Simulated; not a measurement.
## CaS (Oldhamite): B_T against temperature, fitted and tested on a withheld row

The database entry behind the starting cell differs from later determinations by our own check (0.1 to 0.3 % short, probably kX units), so it need not match the best structure at ambient conditions.

System: CaS (Oldhamite), 1 Ca and 1 S in the cell, space group Fm-3m. Cell as run: a = 3.984, b = 3.984, c = 3.984 Å, angles 60.0, 60.0, 60.0°, 2 atoms. From the study “Quasi-harmonic thermodynamics of CaS (Oldhamite, Fm-3m)”.

Method: DFT PBE+D3(BJ), scalar-relativistic, plane waves, PAW. Settings shared by all rows: cutoff 487.2 eV, 8×8×8 k-mesh, fixed occupations, menu sort level, 4×4×4 q-mesh. The program's warnings: thermal expansion settings.

Quasi-harmonic; a, b, c are the run's own cell vectors.

The table, with one value held back:

```csv
temperature (K),B_T (GPa)
0,60.91
50,60.87
100,60.55
150,60.04
200,59.46
250,58.86
298.15,58.27
300,58.25
350,57.63
400,56.99
450,56.35
500,?
550,55.04
600,54.37
650,53.70
700,53.02
750,52.33
800,51.63
```

In doubt: the dispersion correction can have small steps in the geometry for these elements, which bears on fits and elastic values.

Q: What B_T should the row at temperature = 500 K hold? Fit a suitable law to the other rows.

**Law.** Once most modes are excited, both the growth of the volume and the vibrations' own part of the curvature go almost in proportion to T, so B_T is close to a straight line. Only rows from 300 K up are used. In symbols, B_T = c0 + c1 τ, τ = T/100 K, with B_T in GPa.

**Fit.** Least squares on 10 rows: the means are 5.55 for τ and 54.931 for the value; the sums about the means are Sxx = 27.225 and Sxy = -36.0355. So c1 = Sxy/Sxx = -1.3236 and c0 = 54.931 − c1 × 5.55 = 62.2771.

```csv
temperature (K),τ,computed,fit,computed − fit
300,3,58.25,58.306,-0.056
350,3.5,57.63,57.644,-0.014
400,4,56.99,56.983,0.007
450,4.5,56.35,56.321,0.029
550,5.5,55.04,54.997,0.043
600,6,54.37,54.335,0.035
650,6.5,53.70,53.674,0.026
700,7,53.02,53.012,0.008
750,7.5,52.33,52.350,-0.020
800,8,51.63,51.688,-0.058
```

The modulus falls by 1.32 GPa for each 100 K, 2.3 % of its value at 300 K.

**Prediction.** At temperature = 500 K, τ = 5, so the law predicts 55.659 GPa. The computed value is 55.70 GPa, 0.041 above the prediction (0.1 % of it). The row lies between fitted rows, so this is an interpolation. The miss is about equal to the rms residual of the fit, 0.034.

Run time: 6.8 min on 4 threads of Arm Neoverse V1, shared host (DFPT phonons and thermal expansion, PBE+D3(BJ), CaS, 2 atoms, k-mesh 8×8×8, cutoff 487.2 eV, q-mesh 4×4×4).

[Logs are printed without paths, hosts, clocks, repeated set-up lines and the standing remarks that a program may print on its own settings, such as how far it seeks lower states.]

[Hosts, paths, dates, database ids (printed as entryN), source tags and the programs' standing remarks are cut or masked in the printed files.]

[A step with changed settings may run another functional than the one named; its input shows which.]

[Pressures of single members of a volume series are the stress at the run's cutoff; with an incomplete basis they can lie off −dE/dV of the same runs, and they are not shown converged.]
